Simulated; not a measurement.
## Te (P3_121, 3 atoms in the cell): free strain along a against strain, fitted and tested on a withheld row

The database entry behind the starting cell differs from later determinations by our own check (inner coordinate of an old entry), so it need not match the best structure at ambient conditions.

System: Te (P3_121, 3 atoms in the cell), 3 Te in the cell. From the study “Te (P3_121, 3 atoms in the cell) under uniaxial strain along c”.

Method: DFT PBEsol, scalar-relativistic, plane waves, PAW; PAW set soft_1. Settings shared by all rows: cutoff 420 eV. Spin-orbit coupling is left out, which can matter for the heavy elements here. The PAW files were made for PBE; the program adapts parts of them to the functional of the run, but their partial waves stay those of PBE, an approximation that was not tested in this session. Only the zone centre was solved, so an instability at another wavevector cannot show here.

Stress is positive in compression; energies are extrapolated to zero smearing, and E0 is that at rest; the edges not held and the atoms are relaxed in each cell; all runs use 12×12×8 k points and Methfessel-Paxton smearing of 0.2 eV.

Computed values, one withheld:

| strain (%) | free strain along a (%) |
| --- | --- |
| -4 | 2.156 |
| -3 | 1.611 |
| -2 | ? |
| -1 | 0.517 |
| 0 | 0.000 |
| 1 | -0.488 |
| 2 | -0.953 |
| 3 | -1.401 |
| 4 | -1.807 |

Q: Fit the rows given and predict the free strain along a at strain = -2 %.

**Law.** A free edge answers a strain in proportion at first, so a cubic holds the ratio and its change. In symbols, y = c0 + c1 x + c2 x² + c3 x³, both in %, with free strain along a in %.

**Fit.** Least squares on 8 rows gives c0 = 0.0049539, c1 = -0.5059, c2 = 0.010752 and c3 = 6.2916e-4.

| strain (%) | computed | fit | computed − fit |
| --- | --- | --- | --- |
| -4 | 2.156 | 2.1603 | -0.0043 |
| -3 | 1.611 | 1.6024 | 0.0086 |
| -1 | 0.517 | 0.5210 | -0.0040 |
| 0 | 0.000 | 0.0050 | -0.0050 |
| 1 | -0.488 | -0.4896 | 0.0016 |
| 2 | -0.953 | -0.9588 | 0.0058 |
| 3 | -1.401 | -1.3990 | -0.0020 |
| 4 | -1.807 | -1.8063 | -0.0007 |

At zero strain the ratio is −c1 = 0.506, the Poisson ratio for this pair of directions.

**Prediction.** At strain = -2 % the law predicts 1.0547 %. The computed value is 1.055 %, within one unit of its last digit of the prediction. The row lies between fitted rows, so this is an interpolation. The miss is of the size of the rounding of the printed values.

Wall times in the study that this comes from, which may hold more runs than are used here (PBEsol, Te, 3 atoms, cutoff 420 eV), all on 4 threads of Intel Xeon at 2.50GHz (Skylake/Cascade Lake), shared host:

| run | k-mesh | runs | wall time |
| --- | --- | --- | --- |
| cell relaxation | 9×9×6 | 1 | 58 s |
| cell relaxation | 12×12×8 | 10 | 41 s to 3.8 min each |
| DFPT phonons | 12×12×8 | 9 | 3.2 to 8.6 min each |

[Hosts, paths, dates, database ids (printed as entryN), source tags and the programs' standing remarks are cut or masked in the printed files.]
